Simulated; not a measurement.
## Formation energy and levels of the antisite Se_Zn in ZnSe (F-43m)

Aim: at which Fermi levels does Se_Zn in ZnSe (F-43m) change its charge? The model is a cell of 54 host atoms with 1 Zn taken out and 1 Se put in.

Method: place-levels on r2SCAN runs: charge-transition levels and formation energies with image-charge correction and potential alignment at the atomic sites; PAW set soft_1.

**1. Starting point**

The cell holds 54 atoms: 26 Zn and 28 Se. Its edges and angles: a = 12.017 Å, b = 12.017 Å, c = 12.017 Å, α = 60.0°, β = 60.0°, γ = 60.0°. It derives from ZnSe (space group F-43m). Nearest the centre at fractional (0.333, 0.667, 0.667): Se35 at 0.00 Å, Se30 at 2.45 Å, Se34 at 2.45 Å, Se36 at 2.45 Å, Se18 at 2.45 Å, Zn53 at 4.01 Å, Zn51 at 4.01 Å, Zn47 at 4.01 Å.

Structure file:

```xyz
54
Lattice="0.0000 8.4973 8.4973 8.4973 0.0000 8.4973 8.4973 8.4973 0.0000" Properties=species:S:1:pos:R:3 pbc="T T T"
Zn    0.0000    0.0000    0.0000
Se    1.4162    1.4162    1.4162
Zn    2.8324    2.8324    0.0000
Se    4.2487    4.2487    1.4162
Zn    5.6649    5.6649    0.0000
Se    7.0811    7.0811    1.4162
Zn    2.8324    0.0000    2.8324
Se    4.2487    1.4162    4.2487
Zn    5.6649    2.8324    2.8324
Se    7.0811    4.2487    4.2487
Zn    8.4973    5.6649    2.8324
Se    9.9135    7.0811    4.2487
Zn    5.6649    0.0000    5.6649
Se    7.0811    1.4162    7.0811
Zn    8.4973    2.8324    5.6649
Se    9.9135    4.2487    7.0811
Zn   11.3298    5.6649    5.6649
Se   12.7460    7.0811    7.0811
Zn    0.0000    2.8324    2.8324
Se    1.4162    4.2487    4.2487
Zn    2.8324    5.6649    2.8324
Se    4.2487    7.0811    4.2487
Zn    5.6649    8.4973    2.8324
Se    7.0811    9.9135    4.2487
Zn    2.8324    2.8324    5.6649
Se    4.2487    4.2487    7.0811
Zn    5.6649    5.6649    5.6649
Se    7.0811    7.0811    7.0811
Zn    8.4973    8.4973    5.6649
Se    9.9135    9.9135    7.0811
Zn    5.6649    2.8324    8.4973
Se    7.0811    4.2487    9.9135
Zn    8.4973    5.6649    8.4973
Se    9.9135    7.0811    9.9135
Se   11.3298    8.4973    8.4973
Se   12.7460    9.9135    9.9135
Zn    0.0000    5.6649    5.6649
Se    1.4162    7.0811    7.0811
Zn    2.8324    8.4973    5.6649
Se    4.2487    9.9135    7.0811
Zn    5.6649   11.3298    5.6649
Se    7.0811   12.7460    7.0811
Zn    2.8324    5.6649    8.4973
Se    4.2487    7.0811    9.9135
Zn    5.6649    8.4973    8.4973
Se    7.0811    9.9135    9.9135
Zn    8.4973   11.3298    8.4973
Se    9.9135   12.7460    9.9135
Zn    5.6649    5.6649   11.3298
Se    7.0811    7.0811   12.7460
Zn    8.4973    8.4973   11.3298
Se    9.9135    9.9135   12.7460
Zn   11.3298   11.3298   11.3298
Se   12.7460   12.7460   12.7460
```

The host's dielectric constants go in as inputs: 7.48 for the electrons alone, 10.54 with the ions, computed on the host (DFPT, PBEsol, on the r2SCAN cell), and a cell off the functional's own equilibrium shifts the ionic part.

The cell's shortest repeat is 12.0 Å.

**2. Charge states**

A transition level is the Fermi level at which two charge states cost the same, so each charge needs its own total energy, at its own relaxed structure.

Each atom starts 0.05 Å or so off its site in a random direction: a symmetric start keeps its symmetry, and would miss off-centre moves and Jahn–Teller distortions. Forces are taken at one point at (¼, ¼, ¼). The cell holds 2 electrons more than the neutral one, with a uniform background that keeps it neutral on the whole.

The sampling was tested on the host first: at the k-points planned (1x1x1 shifted 0.25 0.25 0.25) its energy lies 0.060 eV an atom from the dense-mesh value, so the final energies take a denser sampling.

One state's input; the others differ in charge, spin, start and seed, and in occupations where the table says so.

Input file qm2.relax/input.yaml:

```yaml
crystal:
  lattice:
    - [0.0, 2.8324425, 2.8324425]
    - [2.8324425, 0.0, 2.8324425]
    - [2.8324425, 2.8324425, 0.0]
  atoms:
    - { symbol: Zn, position: [0.0, 0.0, 0.0] }
    - { symbol: Se, position: [0.25, 0.25, 0.25] }
  supercell: [3, 3, 3]
  defects: [{ substitution: { at: 34, symbol: Se } }]
total_charge: -2
basis:
  ecutwfc: 500
  xc_grid: 2
hamiltonian:
  xc: r2scan
  pseudopotentials: { kind: paw, paw: { folder: soft_1 } }
kpoints:
  mp_grid: { grid: [1, 1, 1], shift: [0.25, 0.25, 0.25] }
scf:
  occupations: { method: fixed }
  max_iter: 80
output:
  forces: true
  charged_corrections: { epsilon: 7.48, static_epsilon: 10.54 }
relax:
  f_tol: 0.02
  max_steps: 80
  random_displacement: { amplitude: 0.05, seed: 5044 }
checkpoint:
  write: "../qm2.relax.run"
  compress: false
  write_wavefunctions: true
  write_every: 100000
```

The run is started by

```console
$ dft run input.yaml --threads 32 --pin off --max-ram 56524MiB --backend cuda --events-out ev --progress --plain --runs-dir out --max-vram 78GiB
```

Defect states can disperse in a cell of this size, so the energy is taken again at a 2×2×2 shifted mesh, on the relaxed structure.

The run of this state that the levels use, under r2SCAN:

Input file qm2.point/input.yaml:

```yaml
crystal:
  checkpoint: "../qm2.relax.run"
  host: checkpoint
total_charge: -2
basis:
  ecutwfc: 500
  xc_grid: 2
hamiltonian:
  xc: r2scan
  pseudopotentials: { kind: paw, paw: { folder: soft_1 } }
kpoints:
  mp_grid: { grid: [2, 2, 2], shift: [0.5, 0.5, 0.5] }
scf:
  occupations: { method: fermi_dirac, width: 0.01 }
  max_iter: 80
output:
  forces: true
  eigenvalues: true
  charged_corrections:
    epsilon: 7.48
    static_epsilon: 10.54
    defect_position: [0.333333, 0.666667, 0.666667]
  eigenstates: { localisation: true }
  populations: true
  band_densities: [{ bands: [v1, v1] }, { bands: [c1, c1] }]
  write_density: true
  write_potential: true
  volumetric_format: npy
  elf: true
checkpoint:
  read: "../qm2.relax.run"
  write: "../qm2.point.run"
  compress: false
  write_wavefunctions: false
  write_every: 100000
```

Relaxations under r2SCAN at one point at (¼, ¼, ¼); times on 1 × NVIDIA GB200 with 32 threads of Arm Neoverse V2, shared host:

| charge | moment (μB) | occupations | outcome | steps | largest displacement against the far atoms (Å) | time |
| --- | --- | --- | --- | --- | --- | --- |
| −2 | 0 | fixed | converged | 16 | 1.61 | 15 s |
| −1 | 1 | fixed | converged | 14 | 1.20 | 24 s |
| 0 | 0 | fixed | converged | 11 | 0.89 | 13 s |
| +1 | 1 | fixed | converged | 8 | 0.61 | 15 s |
| +2 | 0 | fixed | converged | 7 | 0.21 | 8.2 s |

Single points under r2SCAN at a 2×2×2 shifted mesh; times on 1 × NVIDIA GB200 with 32 threads of Arm Neoverse V2, shared host:

| charge | moment (μB) | occupations | outcome | time |
| --- | --- | --- | --- | --- |
| −2 | 0 | fermi-dirac | converged | 5.9 s |
| −1 | 1 | fermi-dirac | converged | 13 s |
| 0 | 0 | fermi-dirac | converged | 5.9 s |
| +1 | 1 | fermi-dirac | converged | 13 s |
| +2 | 0 | fermi-dirac | converged | 5.1 s |

Distances (Å) from Se35 to the nearest atoms after relaxation with r2SCAN:

| charge | moment (μB) | 1. | 2. | 3. | 4. | 5. | 6. |
| --- | --- | --- | --- | --- | --- | --- | --- |
| −2 | 0 | Se 2.52 | Zn 2.52 | Zn 2.54 | Se 2.71 | Se 3.41 | Se 3.46 |
| −1 | 1 | Se 2.53 | Se 2.54 | Se 2.99 | Zn 3.22 | Zn 3.25 | Se 3.30 |
| 0 | 0 | Se 2.48 | Se 2.58 | Se 2.58 | Se 3.28 | Zn 3.39 | Zn 3.39 |
| +1 | 1 | Se 2.56 | Se 2.56 | Se 2.56 | Se 3.03 | Zn 3.61 | Zn 3.62 |
| +2 | 0 | Se 2.42 | Se 2.64 | Se 2.64 | Se 2.64 | Zn 4.03 | Zn 4.03 |

**3. Placing the levels, r2SCAN**

A charged cell interacts with its images and the background, and its potential has another zero than the host's. place-levels removes the first by a point-charge model, screened by the static dielectric constant since the ions have relaxed around the charge, and the second by comparing potentials at atoms far from the defect.

The host is a run of the defect-free crystal in the same cutoffs, grids and k-points, so that basis and sampling errors cancel in part in the differences. The host is run in a cell of 2 atoms on a matching mesh. Its band edges are searched through the zone by a band path, so the gap is smaller than, or equal to, that on the mesh. Chemical potentials are energies per atom of Zn (hcp) and Se (trigonal (grey) selenium), run with the same functional and cutoff.

Input file levels.point.yaml:

```yaml
host:
  run: host.point.run
states: [qm2.point.run, qm1_M1.point.run, q0.point.run, qp1_M1.point.run, qp2.point.run]
geometry_from:
  qm2.point.run: qm2.relax.run
  qm1_M1.point.run: qm1_M1.relax.run
  q0.point.run: q0.relax.run
  qp1_M1.point.run: qp1_M1.relax.run
  qp2.point.run: qp2.relax.run
  host.point.run: host.relax.run
chemical_potentials:
  Zn:
    energy: -3325.676395
    dataset: "<sha256 of the dataset>"
  Se:
    energy: -5478.140172
    dataset: "<sha256 of the dataset>"
epsilon: 7.48
static_epsilon: 10.54
vertical:
  - { from: qm2.point.run, to: qm2.point_neutral.run }
  - { from: qm1_M1.point.run, to: qm1_M1.point_neutral.run }
  - { from: qp1_M1.point.run, to: qp1_M1.point_neutral.run }
  - { from: qp2.point.run, to: qp2.point_neutral.run }
```

The run is started by

```console
$ dft place-levels levels.point.yaml -- --threads 32 --pin off --max-ram 56524MiB --backend cuda --max-vram 78GiB
```

Numbers of over 12 decimals in the logs are rounded to 6 here.

Log:

```text
[... repeated set-up lines and file paths are left out, and long positions are rounded to six places ...]
(+2/+1) 0.116 eV beneath the valence edge, in the valence band
(+1/0) 0.434 eV above the valence edge, 1.428 eV under the conduction edge
(0/-1) 1.542 eV above the valence edge, 0.320 eV under the conduction edge
(-1/-2) 1.570 eV above the valence edge, 0.293 eV under the conduction edge
formation energy of charge +2: +3.336 eV with the Fermi level at the valence edge
formation energy of charge +1: +3.220 eV with the Fermi level at the valence edge
formation energy of charge 0: +3.654 eV with the Fermi level at the valence edge
formation energy of charge -1: +5.197 eV with the Fermi level at the valence edge
formation energy of charge -2: +6.766 eV with the Fermi level at the valence edge
vertical -2 to 0: no energy, since no alignment is typed
  the change from vertical[0].from (qm2.point.run) to vertical[0].to (qm2.point_neutral.run): by its potential at epsilon 7.48 it stands at 0.415 0.497 0.715, with an rms radius of about 3.3 Å (1.1 2.5 1.9 Å across the planes of the cell's vectors); [...]
vertical -1 to 0: no energy, since no alignment is typed
  the change from vertical[1].from (qm1_M1.point.run) to vertical[1].to (qm1_M1.point_neutral.run): by its potential at epsilon 7.48 it stands at 0.352 0.683 0.741, with an rms radius of about 2.1 Å (1.4 1.5 0.3 Å across the planes of the cell's vectors); [...]
vertical +1 to 0: no energy, since no alignment is typed
  the change from vertical[2].from (qp1_M1.point.run) to vertical[2].to (qp1_M1.point_neutral.run): by its potential at epsilon 7.48 it stands at 0.384 0.717 0.717, with an rms radius of about 0.0 Å (0.0 0.0 0.0 Å across the planes of the cell's vectors); [...]
vertical +2 to 0: no energy, since no alignment is typed
  the change from vertical[3].from (qp2.point.run) to vertical[3].to (qp2.point_neutral.run): by its potential at epsilon 7.48 it stands at 0.382 0.716 0.715, with an rms radius of about 1.4 Å (0.8 0.8 0.8 Å across the planes of the cell's vectors); [...]
  edges by r2scan, gap 1.862 eV; the host is sampled to repeats of 24.03 Å
  the defect's cells are sampled to repeats of 24.03 Å, like sampling
  charge +2: -239910.5511 eV with its correction of +0.783 eV, at epsilon 10.54, aligned at sites: +0.0230 eV, mean over 19 atomic sites at or beyond 6.01 Å from the host's site at [0.3334, 0.6667, 0.6667] by the defect at [0.3333, 0.6667, 0.6667], with [...]
  charge +1: -239904.4196 eV with its correction of +0.218 eV, at epsilon 10.54, aligned at sites: +0.0336 eV, mean over 19 atomic sites at or beyond 6.01 Å from the host's site at [0.3334, 0.6667, 0.6667] by the defect at [0.3333, 0.6667, 0.6667], with [...]
  charge 0: +0.000 eV for its dipole among its images, +0.033 omitted
  charge -1: -239889.9472 eV with its correction of +0.129 eV, at epsilon 10.54, aligned at sites: +0.0557 eV, mean over 19 atomic sites at or beyond 6.01 Å from the host's site at [0.3334, 0.6667, 0.6667] by the defect at [0.3333, 0.6667, 0.6667], with [...]
  charge -2: -239882.1296 eV with its correction of +0.536 eV, at epsilon 10.54, aligned at sites: +0.1004 eV, mean over 19 atomic sites at or beyond 6.01 Å from the host's site at [0.3334, 0.6667, 0.6667] by the defect at [0.3333, 0.6667, 0.6667], with [...]
  of states[4] (qp2.point.run): its alignment with the host at atomic sites is doubtful: the mean over the far sites moves by -0.1053 eV from their farther parts to their nearer, more than 0.05 eV. [...]
  of states[3] (qp1_M1.point.run): stability_check_not_made
  of s
```

Run time: 0.45 s. Hardware: 32 threads of Arm Neoverse V2, shared host.

Under r2SCAN the gap is 1.86 eV, (+2/+1) -0.12 (outside the gap), (+1/0) 0.43, (0/−1) 1.54, (−1/−2) 1.57 eV.

Levels between the charges placed, in eV above the valence top:

|  | gap (eV) | (+2/+1) | (+1/0) | (0/−1) | (−1/−2) |
| --- | --- | --- | --- | --- | --- |
| r2SCAN | 1.86 | -0.12 | 0.43 | 1.54 | 1.57 |

Corrections by state:

| charge | moment (μB) | image terms and alignment (eV) | band filling (eV) | ε used | over the lowest of its charge, as the program ranks them, band filling apart (eV) |
| --- | --- | --- | --- | --- | --- |
| +2 | 0.0 | 0.783 | - | 10.54 | 0.000 |
| +1 | 1.0 | 0.218 | - | 10.54 | 0.000 |
| 0 | 0.0 | 0.000 | - | - | 0.000 |
| −1 | 1.0 | 0.129 | - | 10.54 | 0.000 |
| −2 | 0.0 | 0.536 | - | 10.54 | 0.000 |

The charged structures listed were also run neutral, and place-levels reads from each pair, by the potential or the spins, how wide the charge is by which they differ; that can be the carrier of either run.

| charge | rms radius (Å) | spread where it is widest against the cell (Å) | wide from (Å) | reading |
| --- | --- | --- | --- | --- |
| +2 | 1.4 | 0.82 | 1.70 | narrow |
| +1 | 0.0 | 0.00 | 1.70 | narrow |
| −1 | 2.1 | 1.49 | 1.70 | narrow |
| −2 | 3.3 | 2.46 | 1.70 | wide |

The neutral runs of these pairs need not share the spin of the lowest neutral state, and very wide values only mean spread over the cell.

From the program's caveats on the states, each cut to its opening words:

- charge +2: its alignment with the host at atomic sites is doubtful: the mean over the far sites moves by -0.1053 eV from their farther parts to their nearer, more than [...]
- charge +2: its sublattices stand up to 0.0089 Å off the host's, which by the two runs' forces adds about +0.02 eV to its energy against the host's, and moves the band [...]
- charge +1 (1 μB), −1 (1 μB): flagged: stability check not made
- charge 0: its sublattices stand up to 0.0096 Å off the host's, which by the two runs' forces adds about +0.02 eV to its energy against the host's, and moves the band [...]
- charge −1 (1 μB): its alignment with the host at atomic sites is doubtful: the mean over the far sites moves by +0.0831 eV from their farther parts to their nearer, more than [...]
- charge −2: it parts from the run at its places by a charge that spreads by about 2.5 Å along one vector (1.7 Å or more is wide), by its potential at epsilon 7.48, taken [...]
- charge −2: its alignment with the host at atomic sites is doubtful: the mean over the far sites moves by +0.1529 eV from their farther parts to their nearer, more than [...]

Chemical potentials of the elements' reference phases, run alike. Formation energies (elemental references), with the Fermi level at the valence top and at the conduction bottom (gap 1.86 eV):

| charge | at valence top (eV) | at conduction bottom (eV) | correction included (eV) |
| --- | --- | --- | --- |
| +2 | 3.34 | 7.06 | 0.78 |
| +1 | 3.22 | 5.08 | 0.22 |
| 0 | 3.65 | 3.65 | 0.00 |
| −1 | 5.20 | 3.33 | 0.13 |
| −2 | 6.77 | 3.04 | 0.54 |

Fermi level (eV), lowest formation energy (eV) and a bar from the least value:
```
     0.00       3.22 #########
     0.17       3.39 #################
     0.34       3.56 #########################
     0.51       3.65 ##############################
     0.68       3.65 ##############################
     0.85       3.65 ##############################
     1.02       3.65 ##############################
     1.19       3.65 ##############################
     1.35       3.65 ##############################
     1.52       3.65 ##############################
     1.69       3.38 #################
     1.86       3.04
```

**4. place-levels, PBEsol**

PBEsol on the same structure is run to see how far the result rests on the functional, though not on the errors that semilocal functionals share.

Input file qm2.pbesol/input.yaml:

```yaml
crystal:
  checkpoint: "../qm2.relax.run"
  host: checkpoint
total_charge: -2
basis:
  ecutwfc: 420
  xc_grid: 2
hamiltonian:
  xc: pbesol
  pseudopotentials: { kind: paw, paw: { folder: soft_1 }, xc_functional: pbe }
kpoints:
  mp_grid: { grid: [2, 2, 2], shift: [0.5, 0.5, 0.5] }
scf:
  occupations: { method: fermi_dirac, width: 0.01 }
  max_iter: 80
output:
  forces: true
  eigenvalues: true
  charged_corrections:
    epsilon: 7.48
    static_epsilon: 10.54
    defect_position: [0.333333, 0.666667, 0.666667]
checkpoint:
  write: "../qm2.pbesol.run"
  compress: false
  write_wavefunctions: false
  write_every: 100000
```

Wall time 3.8 s (1 × NVIDIA GB200 with 32 threads); peak memory 1.4 GiB.

Input file levels.pbesol.yaml:

```yaml
host:
  run: host.pbesol.run
states: [qm2.pbesol.run, qm1_M1.pbesol.run, q0.pbesol.run, qp1_M1.pbesol.run, qp2.pbesol.run]
geometry_from:
  qm2.pbesol.run: qm2.relax.run
  qm1_M1.pbesol.run: qm1_M1.relax.run
  q0.pbesol.run: q0.relax.run
  qp1_M1.pbesol.run: qp1_M1.relax.run
  qp2.pbesol.run: qp2.relax.run
  host.pbesol.run: host.relax.run
chemical_potentials:
  Zn:
    energy: -3280.905506
    dataset: "<sha256 of the dataset>"
  Se:
    energy: -5424.216155
    dataset: "<sha256 of the dataset>"
```

The run is started by

```console
$ dft place-levels levels.pbesol.yaml -- --threads 32 --pin off --max-ram 56524MiB --backend cuda --max-vram 78GiB
```

Log:

```text
(+2/+1) 0.110 eV beneath the valence edge, in the valence band
(+1/0) 0.327 eV above the valence edge, 0.839 eV under the conduction edge
(0/-1) 1.443 eV above the valence edge, in the conduction band; not on the lower envelope
(-1/-2) 1.305 eV above the valence edge, in the conduction band; not on the lower envelope
(0/-2) 1.374 eV above the valence edge, in the conduction band: charges between them are lowest nowhere
formation energy of charge +2: +2.829 eV with the Fermi level at the valence edge
formation energy of charge +1: +2.719 eV with the Fermi level at the valence edge
formation energy of charge 0: +3.046 eV with the Fermi level at the valence edge
formation energy of charge -1: +4.489 eV with the Fermi level at the valence edge
formation energy of charge -2: +5.794 eV with the Fermi level at the valence edge
  edges by pbesol, gap 1.167 eV; the host is sampled to repeats of 24.03 Å
[... the lines on each state left out ...]
```

It took 0.24 s on 32 threads.

Under PBEsol the gap is 1.17 eV, (+2/+1) -0.11 (outside the gap), (+1/0) 0.33, (0/−1) 1.44 (outside the gap), (−1/−2) 1.30 (outside the gap) eV; the stage before (r2SCAN) gave a gap of 1.86 eV and levels within 0.27 eV of these.

**5. Side by side**

Levels between neighbouring charges, in eV above each run's own valence top:

|  | gap (eV) | (+2/+1) | (+1/0) | (0/−1) | (−1/−2) | GPU time a state at this stage (restarts are quicker than cold starts) |
| --- | --- | --- | --- | --- | --- | --- |
| r2SCAN, 2×2×2 shifted mesh | 1.86 | -0.12 | 0.43 | 1.54 | 1.57 | 8.6 s |
| PBEsol on r2SCAN structures, 2×2×2 shifted mesh | 1.17 | -0.11 | 0.33 | 1.44 | 1.30 | 4.3 s |

**6. Outcome**

```yaml
gap_of_the_host: 1.86 eV (r2SCAN)
level_plus_2_plus_1: 0.12 eV below the valence top
level_plus_1_over_0: 0.43 eV above the valence top
level_0_minus_1: 1.54 eV above the valence top
level_minus_1_minus_2: 1.57 eV above the valence top
lowest_of_the_charges_placed_just_above_the_valence_top_0p02_ev: +1
lowest_of_the_charges_placed_just_below_the_conduction_bottom_0p02_ev: −2
lowest_formation_energy_at_mid_gap_of_the_charges_run_elemental_references: 3.65 eV
```

Of the charges placed (−2, −1, 0, +1 and +2), the lowest changes at 0.43 eV (+1/0), 1.54 eV (0/−1) and 1.57 eV (−1/−2) above the valence top, in a gap of 1.86 eV. (−1/−2) lies nearer to a band edge than the share of the finite-size correction in it (0.41 eV), and that correction holds for a localised charge alone. (+2/+1) lies 0.12 eV from a band edge, less than the doubt on such levels. Charges below −2 were not placed, so these runs say nothing of levels that involve them. States placed: +2 at 0 μB; +1 at 1 μB; 0 at 0 μB; −1 at 1 μB; −2 at 0 μB. Other spin states or structures, where not listed, weren't placed. At charge −2, −1 and 0 the atom put in ends up to 1.6 Å from its starting place, so the name tells the start alone and the levels can join different sites. The program doubts the alignment of potentials for at least one state, a sign that the cell is small. What this leaves open: r2SCAN makes the gap too small and tends to spread out bound carriers; force components of up to 0.44 eV/Å remain in a run at the final settings.

[Logs are printed without paths, hosts, clocks, repeated set-up lines and the standing remarks that a program may print on its own settings, such as how far it seeks lower states.]

[Hosts, paths, dates, database ids (printed as entryN), source tags and the programs' standing remarks are cut or masked in the printed files.]

[Where a table of states has a column of steps, it counts the stored structures, which are thinned; the runs took as many ionic steps or more.]

[A defect's name tells the site on which it was built; relaxed atoms can leave that site.]

[For some hosts the program warned that the k-mesh of the response run may be too coarse for force constants and the static dielectric constant; such warnings are not shown here.]
